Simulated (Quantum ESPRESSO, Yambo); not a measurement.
# WO3 (P4/nmm): G0W0 with Yambo, start to end, part 3 of 3

How does a plane-wave GW calculation on WO3 (P4/nmm) run from the first input to the gap?

Quantum ESPRESSO 7.5 and Yambo 5.3.0; PBEsol and many-body steps on it, plane waves. Known limits of the many-body steps: not at the basis limit; no spin-orbit coupling; coarse k mesh.

So far. Step 3 (Bands along the symmetry lines): The gap is 0.586 eV, as in the run before at this level. Step 4 (Empty states on the mesh, 2×2×4 mesh, 195 bands): On this mesh the gap is 0.586 eV.

The database entry behind the starting cell lists a temperature of 1200 K, so it need not match the best structure at ambient conditions.

### Step 6. Screening and self-energy, 2×2×4 mesh, 195 bands, screening to 122.5 eV

Now the one-shot GW correction: screening in the RPA, then the self-energy of the levels asked for.

This step: G0W0 on PBEsol, plane waves, norm-conserving pseudopotentials.

gw1.in reads:

```
HF_and_locXC
gw0
dyson
ppa
em1d
rim_cut
RandQpts= 1000000
RandGvec= 1 RL
EXXRLvcs= 72 Ry
VXCRLvcs= 288 Ry
Chimod= "HARTREE"
% BndsRnXp
 1 | 195 |
%
NGsBlkXp= 9 Ry
% LongDrXp
 1 | 1 | 1 |
%
% GbndRnge
 1 | 195 |
%
DysSolver= "n"
ExtendOut
PPAPntXp= 27.21138 eV
% QPkrange
 1 | 9 | 22 | 38 |
%
```

The run is started by

```
$ OMP_NUM_THREADS=1 mpirun -n 4 yambo -F gw1.in -J gw1 -C gw1 > gw1.log
```

Output:

```text
 Yambo, version 5.3.0

 [02] CORE Variables Setup
 =========================

  [... cell, symmetries and grids as in the set-up ...]

  [02.05] Energies & Occupations
  ==============================

  [X] === General ===
  [X] Electronic Temperature                        :  0.000000  0.000000 [eV K]
  [X] Bosonic    Temperature                        :  0.000000  0.000000 [eV K]
  [X] Finite Temperature mode                       : no
  [X] El. density                                   :  0.57836E+24 [cm-3]
  [X] Fermi Level                                   :  6.019309 [eV]

  [X] === Gaps and Widths ===
  [X] Conduction Band Min                           :  0.585794 [eV]
  [X] Valence Band Max                              :  0.000000 [eV]
  [X] Filled Bands                                  :   32
  [X] Empty Bands                                   :   33  195
  [X] Direct Gap                                    :  0.593576 [eV]
  [X] Direct Gap localized at k                     :  1
  [X] Indirect Gap                                  :  0.585794 [eV]
  [X] Indirect Gap between kpts                     :  3  1
  [X] Last valence band width                       :  1.413550 [eV]
  [X] 1st conduction band width                     :  3.319761 [eV]

 [03] Transferred momenta grid and indexing
 ==========================================

 IBZ Q-points                                      :   9
 BZ  Q-points                                      :  16

 K/Q-points units:
 rlu = crystal or reduced units; cc = cartesian coordinates; iku = interal k-units

 Q [1]          [rlu]:  0.000000  0.000000  0.000000
 Q [2]          [rlu]:  0.000000  0.000000  0.250000
 Q [3]          [rlu]:  0.000000  0.000000 -0.500000
 Q [4]          [rlu]:  0.000000 -0.500000  0.000000
 Q [5]          [rlu]:  0.000000 -0.500000  0.250000
 Q [6]          [rlu]:  0.000000 -0.500000 -0.500000
 Q [7]          [rlu]: -0.500000 -0.500000  0.000000
 Q [8]          [rlu]: -0.500000 -0.500000  0.250000
 Q [9]          [rlu]: -0.500000 -0.500000 -0.500000

 [04] Coloumb potential Random Integration (RIM)
 ===============================================

  [04.01] RIM initialization
  ==========================

  * Diagonal components only detected *

  8 x (sBL volume)        :  0.166085 [a.u.]
  sBZ random points       :  1000000
  Points outside the sBZ  :   7992674
  RL volume               :  0.332170 [a.u.]
  Integrated volume       :  0.332475 [a.u.]

  [04.02] RIM integrals
  =====================

  Gamma point sphere radius             :  0.099707 [a.u.]
  Points outside the sphere             :   799898
  [Int_sBZ(q=0) 1/q^2]*(Vol_sBZ)^(-1/3) =:  7.541583
                                 should be <:  7.795600

  Summary of Coulomb integrals for non-metallic bands |Q|[au] RIM/Bare

  Q [1] 0.100000E-4 0.967415 * Q [2] 0.211251 0.870787
  Q [4] 0.313488 1.110388 * Q [5] 0.378023 1.048820
  Q [3] 0.422502 0.969869 * Q [7] 0.443339 1.078536
  Q [8] 0.491097 1.046251 * Q [6] 0.526101 1.005516
  Q [9] 0.612419 1.013772

 [05] Dipoles
 ============

  [05.01] Setup: observables and procedures
  =========================================

  [WARNING] [x,Vnl] slows the Dipoles computation. To neglect it rename the ns.kb_pp file

 [06] Dynamic Dielectric Matrix (PPA)
 ====================================

 [WR./gw1//ndb.pp]---------------------------------------------------------------
  Brillouin Zone Q/K grids (IBZ/BZ)                :   9  16   9  16
  RL vectors                                       :   9341 [WF]
  Coulomb cutoff potential                         : none
  Electronic Temperature                           :  0.000000 [K]
  Bosonic    Temperature                           :  0.000000 [K]
  PPA    diel. fun.  energies                      : Perdew, Burke & Ernzerhof SOL(X)+Perdew, Burke & Ernzerhof SOL(C)
  wavefunctions                                    : Perdew, Burke & Ernzerhof SOL(X)+Perdew, Burke & Ernzerhof SOL(C)
  Global Gauge                                     : length
  X matrix size                                    :   347
  X band range                                     :    1  195
  X e/h energy range                               : -1.000000 -1.000000 [eV]
  X Time ordering                                  : R
  X Hxc Kernel                                     : HARTREE
  X Drude frequency                                :  0.000000  0.000000
  X poles                                          :  100.0000 [o/o]
  RL vectors in the sum                            :   9341
  [r,Vnl] included                                 : yes
  Field direction                                  :  0.577350E-5  0.577350E-5  0.577350E-5
  BZ energy Double Grid                            : no
  BZ energy DbGd points                            : 0
  BZ Q point size factor                           : -1.000000
  X Optical Averaged directions                    : none

 [07] Local Exchange-Correlation + Non-Local Fock
 ================================================

 [VXC] Plane waves :   61689
 [EXS] Plane waves :   7725

 QP @ state[ 1 ] K range:   1   9
 QP @ state[ 1 ] b range:   22   38

 [xc] Functional : Perdew, Burke & Ernzerhof SOL(X)+Perdew, Burke & Ernzerhof SOL(C)
 [xc] LIBXC used to calculate xc functional
  PP Number of Atomic Species                      :  2
  NLCC RL compoments                               :   61689
  PP Number of Atomic Species                      :  2
  NLCC RL compoments                               :   61689

 [xc] E_xc :  -35.76656 [Ha]
      E_xc :  -71.53312 [Ry]

  Local XC kind (lXC) : Perdew, Burke & Ernzerhof SOL(X)+Perdew, Burke & Ernzerhof SOL(C)
  Non-Local XC kind (nlXC) : Hartree-Fock

  Corrections @ K [1] :  [eV]
 <22|nlXC|22> = -23.81859  0.11963E-16 <22|lXC|22> = -18.45813  0.000000
 <23|nlXC|23> = -22.65267 -0.76894E-17 <23|lXC|23> = -17.77054  0.000000
 <24|nlXC|24> = -22.65396  0.16097E-16 <24|lXC|24> = -17.77054  0.000000
 <25|nlXC|25> = -25.70753 -0.99485E-17 <25|lXC|25> = -20.59403  0.000000
 <26|nlXC|26> = -24.47723  0.84282E-17 <26|lXC|26> = -19.47231 -0.18882E-15
 <27|nlXC|27> = -24.47533  0.10195E-16 <27|lXC|27> = -19.47231 -0.18882E-15
 <28|nlXC|28> = -25.05630 -0.10204E-16 <28|lXC|28> = -20.27776 -0.37763E-15
 <29|nlXC|29> = -24.37001 -0.37294E-17 <29|lXC|29> = -19.35360  0.000000
 <30|nlXC|30> = -24.87020 -0.28063E-17 <30|lXC|30> = -19.92746 -0.94408E-16
 <31|nlXC|31> = -24.87125  0.70231E-17 <31|lXC|31> = -19.92746  0.18882E-15
[...]
Corrections @ K [2] :  [eV]
[...]
Corrections @ K [3] :  [eV]
[...]
Corrections @ K [4] :  [eV]
[...]
Corrections @ K [5] :  [eV]
[...]
[... 3 further k-points ...]
  Corrections @ K [9] :  [eV]
[...]
<34|nlXC|34> = -13.42677  0.17033E-17 <34|lXC|34> = -19.02111  0.10326E-16
 <35|nlXC|35> = -13.57628  0.28866E-18 <35|lXC|35> = -19.24581  0.000000
 <36|nlXC|36> = -13.57729  0.80432E-17 <36|lXC|36> = -19.24581 -0.14161E-15
 <37|nlXC|37> = -12.54625 -0.69487E-18 <37|lXC|37> = -19.29567 -0.28323E-15
 <38|nlXC|38> = -12.54627 -0.22065E-17 <38|lXC|38> = -19.29557 -0.17702E-16

  [07.01] Hartree-Fock occupations report
  =======================================

  [Hartree-Fock] === General ===
  [Hartree-Fock] Electronic Temperature             :  0.000000  0.000000 [eV K]
  [Hartree-Fock] Bosonic    Temperature             :  0.000000  0.000000 [eV K]
  [Hartree-Fock] Finite Temperature mode            : no
  [Hartree-Fock] El. density                        :  0.57836E+24 [cm-3]
  [Hartree-Fock] Fermi Level                        :  6.019309 [eV]

  [Hartree-Fock] === Gaps and Widths ===
  [Hartree-Fock] Conduction Band Min                :  6.078407 [eV]
  [Hartree-Fock] Valence Band Max                   : -4.948681 [eV]
  [Hartree-Fock] Filled Bands                       :   32
  [Hartree-Fock] Empty Bands                        :   33  195
  [Hartree-Fock] Direct Gap                         :  11.03570 [eV]
  [Hartree-Fock] Direct Gap localized at k          :  1
  [Hartree-Fock] Indirect Gap                       :  11.02709 [eV]
  [Hartree-Fock] Indirect Gap between kpts          :  3  1
  [Hartree-Fock] Last valence band width            :  1.319717 [eV]
  [Hartree-Fock] 1st conduction band width          :  3.421786 [eV]

 [08] Dyson equation: Newton solver
 ==================================

  [08.01] G0W0 (W PPA)
  ====================

  [  GW  ] Bands range     :    1  195
  [GW/PPA] G damping       :  0.100000 [eV]

  QP @ state[ 1 ] K range:   1   9
  QP @ state[ 1 ] b range:   22   38

   Sc/G bands                                       :    1  195
   Sc/G damping                                     :  0.100000 ev
   Sc bands terminator                              : no
   Sx RL components                                 :   7725

   QP @ state[ 1 ] K range                          :   1   9
   QP @ state[ 1 ] b range                          :   22   38
   GF energies kind                                 : Perdew, Burke & Ernzerhof SOL(X)+Perdew, Burke & Ernzerhof SOL(C)
   GF WF`s kind                                     : Perdew, Burke & Ernzerhof SOL(X)+Perdew, Burke & Ernzerhof SOL(C)
   Xs energies kind                                 : Perdew, Burke & Ernzerhof SOL(X)+Perdew, Burke & Ernzerhof SOL(C)
   Xs WF`s kind                                     : Perdew, Burke & Ernzerhof SOL(X)+Perdew, Burke & Ernzerhof SOL(C)

 [11] Game Over & Game summary
```

Numbers from this step:

```yaml
g0w0_gap_on_the_mesh: 1.712 eV
starting_gap_on_the_mesh: 0.5858 eV
k_of_the_valence_top: 0, 0, -0.5
k_of_the_conduction_bottom: 0, 0, 0
least_direct_g0w0_gap_on_the_computed_points: 1.721 eV
z_at_the_valence_top: 0.7586
z_at_the_conduction_bottom: 0.8130
```

The gap on the mesh goes from 0.59 eV to 1.71 eV, a correction of +1.13 eV.

Limits: finite bands, cutoff and mesh; no spin-orbit coupling; coarse k mesh. v1 is the top filled band, c1 the lowest empty one. The levels before and after the correction (eV, zero at the valence-band top of each column):

```tsv
	conduction bottom	valence top
Kohn-Sham	0.59	0.00
G0W0	1.71	0.00
```

```tsv
	level	energy (eV)
Kohn-Sham	Γ v3-v2	-1.161
Kohn-Sham	Γ v1	-0.008
Kohn-Sham	Γ c1	0.586
Kohn-Sham	Γ c2-c3	1.500
Kohn-Sham	(0 0 -0.5) v3-v2	-0.295
Kohn-Sham	(0 0 -0.5) v1	0.000
Kohn-Sham	(0 0 -0.5) c1	0.601
Kohn-Sham	(0 0 -0.5) c2-c3	3.880
G0W0	Γ v3-v2	-1.267
G0W0	Γ v1	-0.010
G0W0	Γ c1	1.712
G0W0	Γ c2-c3	2.654
G0W0	(0 0 -0.5) v3-v2	-0.313
G0W0	(0 0 -0.5) v1	0.000
G0W0	(0 0 -0.5) c1	1.727
G0W0	(0 0 -0.5) c2-c3	5.280
```

### Step 7. Where the time went

Times are wall times on the hardware named with each run, good to a factor of about two.

```tsv
step	time	memory (GiB)
ground state	46 s	0.54
bands along the symmetry lines	36 s	0.4
empty states on the mesh	66 s	0.78
```

### Step 8. Results

| Item | Value |
| --- | --- |
| PBEsol gap | 0.59 eV, indirect (only 8 meV under the direct gap) |
| G0W0 gap on the mesh | 1.71 eV |
| GW settings | 2×2×4 mesh, 195 bands, screening to 122.5 eV, Godby-Needs plasmon pole |
| known limits | not at the basis limit; no spin-orbit coupling; coarse k mesh |

In words: G0W0 moves the gap on the mesh from 0.59 eV to 1.71 eV (+1.13 eV), with Z of 0.76 and 0.81 at the edges. The dearest step here is «screening and self-energy». Bands and cutoff are finite, so the gap is not at the basis limit. The miss can reach some tenths of an eV and take either sign; the mesh is an error of its own. The 2×2×4 mesh is coarse for this cell, which bears on the long-range parts of exchange and screening. The many-body steps are scalar-relativistic: spin-orbit coupling is not in them.

[Paths, hosts, dates, memory and timing lines, banners, echoed tables and standing remarks are left out of the program output.]

[Logs are printed without paths, hosts, clocks, repeated set-up lines and the standing remarks that a program may print on its own settings, such as how far it seeks lower states.]

[Runs of the session that timed out or met a known fault of the program may be left out.]

[Hosts, paths, dates, database ids (printed as entryN), source tags and the programs' standing remarks are cut or masked in the printed files.]
